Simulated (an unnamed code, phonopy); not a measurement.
## RbBr: free energy at 0 K against volume, fitted and tested on a withheld row

System: RbBr, 1 Rb and 1 Br in the cell, space group Pm-3m. From the study “RbBr (Pm-3m): phonons against volume”.

Method: DFT LDA, scalar-relativistic, plane waves, PAW (unnamed code). Settings shared by all rows: cutoff 420 eV.

The table, with one value held back:

```
volume (Å³/atom)  free energy at 0 K (meV/atom)
           30.29                           3.22
          30.758                           1.18
          31.227                              ?
          31.695                           0.28
          32.163                           1.25
          32.788                           3.84
```

Q: What free energy at 0 K should the row at volume = 31.227 Å³/atom hold? Fit a suitable law to the other rows.

**Law.** Energy against volume follows the Birch–Murnaghan form, which is a polynomial in the Eulerian strain: second order (which fixes B′ at 4), a parabola in t = (V/31.695)^(−2/3) − 1. In symbols, E = c0 + c1 t + c2 t², with free energy at 0 K in meV/atom.

**Fit.** Least squares on 5 rows gives c0 = 0.27935, c1 = -52.0459 and c2 = 4810.71.

```
volume (Å³/atom)           t  computed    fit  computed − fit
           30.29    0.030689      3.22  3.213           0.007
          30.758    0.020207      1.18  1.192          -0.012
          31.695           0      0.28  0.279           0.001
          32.163  -0.0097243      1.25  1.240           0.010
          32.788   -0.022349      3.84  3.845          -0.005
```

The slope vanishes at t = 0.005409, so the minimum lies at V = 31.695 × (1 + t)^(−3/2) = 31.44 Å³/atom. There B = V d²E/dV² = (4/9)(1 + t)² (d²E/dt²) / V = 22 GPa.

**Prediction.** At volume = 31.227 Å³/atom, t = 0.0099666, so the law predicts 0.238 meV/atom. The computed value is 0.23 meV/atom, 0.008 below the prediction. The row lies between fitted rows, so this is an interpolation. The miss is about equal to the rms residual of the fit, 0.008.

Wall times in the study that this comes from, which may hold more runs than are used here (unnamed code, LDA, RbBr, 2 atoms, cutoff 420 eV), all on 2 threads of Arm Neoverse V2, shared host:

| run | k-mesh | q-mesh | runs | wall time |
| --- | --- | --- | --- | --- |
| SCF | 4×4×4 | – | 1 | 0.88 s |
| cell relaxation | 6×6×6 | – | 2 | 1.3 to 3.4 s each |
| cell relaxation | 8×8×8 | – | 1 | 2 s |
| DFPT phonons | 8×8×8 | 4×4×4 | 6 | 3 to 3.1 min each |
| SCF | 8×8×8 | – | 5 | 0.85 to 1.1 s each |

[Logs are printed without paths, hosts, clocks, repeated set-up lines and the standing remarks that a program may print on its own settings, such as how far it seeks lower states.]

[Hosts, paths, dates, database ids (printed as entryN), source tags and the programs' standing remarks are cut or masked in the printed files.]

[A step with changed settings may run another functional than the one named; its input shows which.]
